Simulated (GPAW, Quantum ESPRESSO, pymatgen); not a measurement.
## KCl (Sylvite): is the PBE cell converged?

The experiment: a structure determination of KCl (Sylvite) (American Mineralogist 89 204 2004; from the Crystallography Open Database) gives coordinates of symmetry Fm-3m and, in the standard setting, a = 6.2879 Å, at 298.15 K. Of 2 other database entries left by a screen for date, conditions and known doubts (one for each paper, copies merged, outliers from papers on other subjects dropped), 2 agree within 0.3 % on the edges; their volumes differ by -0.4 to +0.2 %. The calculations give a static lattice, without the thermal and zero-point expansion that the measured cell holds, so a cell somewhat smaller than measured can be the better one. The base settings aren't converged: a higher cutoff moves the PBE volume by +3.7 %. Before PBE is judged against this, how far do numerical settings and the program move its result?

Calculated with Quantum ESPRESSO 7.5; plane-wave DFT, scalar-relativistic, without spin-orbit coupling; levels PBE, program as each step says.

Most raw output is cut from this account.

## (1) Set-up

The structure is cubic, space group Fm-3m (No. 225). Conventional cell: a = 6.288 Å, b = 6.288 Å, c = 6.288 Å, α = 90.00°, β = 90.00°, γ = 90.00°. Nearest to K lie 6 Cl at 3.14 Å. Nearest to Cl lie 6 K at 3.14 Å. Farther neighbours and most contacts between anions are not listed.

## (2) PBE, the base run (Quantum ESPRESSO, GBRV 1.5 ultrasoft)

The work starts with PBE at the base settings of this series. The cutoff is 544 eV.

Input file pw.in:

```
&control
  calculation = 'vc-relax'
  pseudo_dir = './'
  outdir = './tmp'
  disk_io = 'none'
  tstress = .true.
  tprnfor = .true.
  forc_conv_thr = 3.89e-04
  etot_conv_thr = 1.0e-4
  nstep = 60
/
&system
  ibrav = 0
  nat = 2
  ntyp = 2
  ecutwfc = 40
  ecutrho = 240
  occupations = 'smearing'
  smearing = 'fd'
  degauss = 0.00367
/
&electrons
  conv_thr = 1.0e-08
  mixing_beta = 0.4
  electron_maxstep = 120
/
&ions
/
&cell
  press_conv_thr = 0.15
/
ATOMIC_SPECIES
  K 39.098 k_pbe_v1.4.uspp.F.UPF
  Cl 35.450 cl_pbe_v1.4.uspp.F.UPF
CELL_PARAMETERS angstrom
  0.00000000 3.14395000 3.14395000
  3.14395000 0.00000000 3.14395000
  3.14395000 3.14395000 0.00000000
ATOMIC_POSITIONS crystal
  K 0.00000000 0.00000000 0.00000000
  Cl 0.50000000 0.50000000 0.50000000
K_POINTS automatic
  7 7 7 0 0 0
```

Command:

```sh
> OMP_NUM_THREADS=1 mpirun -n 4 pw.x -nk 4 -in pw.in > pw.x.log
```

Elapsed: 19 s, on 4 MPI ranks of Arm Neoverse V2, shared host; peak memory 0.33 GiB; 75 s of CPU time.

Relaxation path:

| step | energy less that of the first step (eV) | largest force (eV/Å) | volume (Å³) |
| --- | --- | --- | --- |
| 1 | 0.0000 | 0.0000 | 62.15 |
| 2 | 0.0000 | 0.0000 | 62.20 |
| 3 | -0.0001 | 0.0000 | 62.25 |
| 4 | -0.0001 | 0.0000 | 62.33 |
| 5 | -0.0002 | 0.0000 | 62.45 |
| 6 | -0.0002 | 0.0000 | 62.56 |
| 7 | -0.0019 | 0.0000 | 62.56 |

```csv
"conventional cell, symmetrised",before,after,change
a (Å),6.288,6.302,+0.2 %
b (Å),6.288,6.302,+0.2 %
c (Å),6.288,6.302,+0.2 %
volume (Å³/atom),31.08,31.28,+0.7 %
```

Final coordinates:

```
CELL_PARAMETERS angstrom
0.00000 3.15078 3.15078
3.15078 0.00000 3.15078
3.15078 3.15078 0.00000
ATOMIC_POSITIONS crystal
K 0.00000 0.00000 0.00000
Cl 0.50000 0.50000 0.50000
```

Quantum ESPRESSO ends a cell relaxation with one calculation on a basis chosen anew, whose energy isn't comparable with those of the walk. The program keeps the symmetry of the start, so no distortion to lower symmetry was tested.

Conventional cell: a = 6.3015 Å (+0.22 %); volume 31.279 Å³ an atom.

PBE: volume error +0.7 %.

## (3) PBE, k-mesh 4×4×4

This run takes the base input with another k-mesh, to see whether the cell has converged in Brillouin-zone sampling.

pw.in, as its differences from that of step 2:

```diff
@@ -42,2 +42,2 @@
 K_POINTS automatic
-  7 7 7 0 0 0
+  4 4 4 0 0 0
```

Wall time 13 s (4 MPI ranks); peak memory 0.33 GiB.

Conventional cell: a = 6.3015 Å (+0.22 %); volume 31.279 Å³ an atom.

PBE, k-mesh 4×4×4: volume error +0.7 %, against +0.7 % for PBE; the edges move by 0.00 % at most.

## (4) PBE, cutoff 735 eV

This run takes the base input with another plane-wave cutoff, for wavefunctions and density alike. Stress converges more slowly with the basis than energy does, so cells feel a low cutoff first.

pw.in, as its differences from that of step 3:

```diff
@@ -15,4 +15,4 @@
   ntyp = 2
-  ecutwfc = 40
-  ecutrho = 240
+  ecutwfc = 54
+  ecutrho = 324
   occupations = 'smearing'
@@ -42,2 +42,2 @@
 K_POINTS automatic
-  4 4 4 0 0 0
+  7 7 7 0 0 0
```

Elapsed: 39 s, on 4 MPI ranks; peak memory 0.42 GiB.

Conventional cell: a = 6.3783 Å (+1.44 %); volume 32.435 Å³ an atom.

PBE, cutoff 735 eV: volume error +4.4 %, against +0.7 % for PBE; the edges move by 1.22 % at most.

## (5) PBE, k-mesh 5×5×5

pw.in, as its differences from that of step 4:

```diff
@@ -15,4 +15,4 @@
   ntyp = 2
-  ecutwfc = 54
-  ecutrho = 324
+  ecutwfc = 40
+  ecutrho = 240
   occupations = 'smearing'
@@ -42,2 +42,2 @@
 K_POINTS automatic
-  7 7 7 0 0 0
+  5 5 5 0 0 0
```

The job ended after 15 s (4 MPI ranks; peak memory 0.33 GiB).

Conventional cell: a = 6.3022 Å (+0.23 %); volume 31.289 Å³ an atom.

PBE, k-mesh 5×5×5: volume error +0.7 %, against +0.7 % for PBE; the edges move by 0.01 % at most.

## (6) PBE, k-mesh 9×9×9

pw.in, as its differences from that of step 5:

```diff
@@ -42,2 +42,2 @@
 K_POINTS automatic
-  5 5 5 0 0 0
+  9 9 9 0 0 0
```

Wall time 27 s (4 MPI ranks); peak memory 0.34 GiB; 1.8 min of CPU time.

Conventional cell: a = 6.3017 Å (+0.22 %); volume 31.282 Å³ an atom.

PBE, k-mesh 9×9×9: volume error +0.7 %, against +0.7 % for PBE; the edges move by 0.00 % at most.

## (7) PBE (GPAW)

PBE is run once more in GPAW, as an independent check.

An ASE script drives it: GPAW 26.7.0, plane waves to 700 eV, k-mesh 7×7×7, Fermi–Dirac 0.05 eV, symmetry fixed, BFGS on atoms and cell to 0.01 eV/Å.

Command:

```sh
> OMP_NUM_THREADS=1 mpirun -n 4 gpaw python run.py > run.log
```

Conventional cell: a = 6.3729 Å (+1.35 %); volume 32.354 Å³ an atom.

PBE (GPAW): volume error +4.1 %, against +0.7 % for PBE; the edges move by 1.13 % at most; the base run's own cutoff isn't converged, which accounts for much of it.

## (8) PBE (QE, PseudoDojo)

Quantum ESPRESSO runs PBE again with another set of potentials, PseudoDojo 0.4.1 norm-conserving, and a cutoff of 1143 eV that wasn't tested.

pw.in, as its differences from that of step 6:

```diff
@@ -15,4 +15,4 @@
   ntyp = 2
-  ecutwfc = 40
-  ecutrho = 240
+  ecutwfc = 84
+  ecutrho = 336
   occupations = 'smearing'
@@ -32,4 +32,4 @@
 ATOMIC_SPECIES
-  K 39.098 k_pbe_v1.4.uspp.F.UPF
-  Cl 35.450 cl_pbe_v1.4.uspp.F.UPF
+  K 39.098 K.upf
+  Cl 35.450 Cl.upf
 CELL_PARAMETERS angstrom
@@ -42,2 +42,2 @@
 K_POINTS automatic
-  9 9 9 0 0 0
+  7 7 7 0 0 0
```

Command:

```sh
> OMP_NUM_THREADS=1 mpirun -n 4 pw.x -nk 4 -in pw.in > pw.x.log
```

Run time: 35 s. Hardware: 4 MPI ranks; peak memory 0.32 GiB.

Conventional cell: a = 6.3798 Å (+1.46 %); volume 32.459 Å³ an atom.

PBE (QE, PseudoDojo): volume error +4.4 %, against +0.7 % for PBE; the edges move by 1.24 % at most; the base run's own cutoff isn't converged, which accounts for much of it.

## (9) PBE, at most 2 steps

The next run changes the settings shown in the input.

pw.in, as its differences from that of step 8:

```diff
@@ -9,3 +9,3 @@
   etot_conv_thr = 1.0e-4
-  nstep = 60
+  nstep = 2
 /
@@ -15,4 +15,4 @@
   ntyp = 2
-  ecutwfc = 84
-  ecutrho = 336
+  ecutwfc = 40
+  ecutrho = 240
   occupations = 'smearing'
@@ -32,4 +32,4 @@
 ATOMIC_SPECIES
-  K 39.098 K.upf
-  Cl 35.450 Cl.upf
+  K 39.098 k_pbe_v1.4.uspp.F.UPF
+  Cl 35.450 cl_pbe_v1.4.uspp.F.UPF
 CELL_PARAMETERS angstrom
```

It took 5.6 s on 4 MPI ranks; peak memory 0.32 GiB.

The run stopped without converging, so none of its numbers is a property of the system.

The fault put into the input: too few relaxation steps (max_steps = 2).

The walk stopped before its thresholds were met. The cure is a larger step limit or a restart from the last geometry.

## (10) All runs together

```csv
run,Δa (%),ΔV (%),wall time
PBE,+0.22,+0.7,19 s
"PBE, k-mesh 4×4×4",+0.22,+0.7,13 s
"PBE, cutoff 735 eV",+1.44,+4.4,39 s
"PBE, k-mesh 5×5×5",+0.23,+0.7,15 s
"PBE, k-mesh 9×9×9",+0.22,+0.7,27 s
PBE (GPAW),+1.35,+4.1,–
"PBE (QE, PseudoDojo)",+1.46,+4.4,35 s
```

Quantum ESPRESSO times are on 4 MPI ranks of Arm Neoverse V2, shared host.

## (11) What came out

| Property | Result |
| --- | --- |
| measured volume | 31.076 Å³ an atom |
| PBE, base settings | 31.279 Å³ an atom (+0.7 %) |
| range over the runs of the table | +0.7 to +4.4 % |

In words: Among the runs of the table, settings and programs move the PBE volume by 3.8 points at most (PBE (QE, PseudoDojo)) and single edges by 1.24 %, against a volume error of +0.7 % in the base run. A denser mesh and a higher cutoff move no edge by more than 1.22 %, so the base run isn't converged beyond that, and a plateau wasn't shown. The change in volume isn't small beside the error itself, so the nearness to experiment shouldn't be read finely. Across programs and their potentials the volume differs by +3.5 points (PBE (GPAW)) and +3.8 points (PBE (QE, PseudoDojo)); against the run at the higher cutoff the differences are -0.3 and +0.1 points. For PBE (GPAW), the base run's own cutoff isn't converged, which accounts for much of it. For PBE (QE, PseudoDojo), the base run's own cutoff isn't converged, which accounts for much of it. Thermal and zero-point motion add to the measured volume, from a few tenths of a percent in stiff or open networks to a few percent in soft salts, soft metals and crystals of the lightest elements. A static lattice lacks it, so the fair target lies below the measured volume, by an amount that wasn't calculated. The other entries differ from the reference by up to 0.4 % in volume. The series held 11 more runs that this account leaves out, of which 1 used unsound settings on purpose. Their results may lie outside the ranges given here.

[Logs are printed without paths, hosts, clocks, repeated set-up lines and the standing remarks that a program may print on its own settings, such as how far it seeks lower states.]

[Hosts, paths, dates, database ids (printed as entryN), source tags and the programs' standing remarks are cut or masked in the printed files.]

[Quantum ESPRESSO's closing line is left out.]
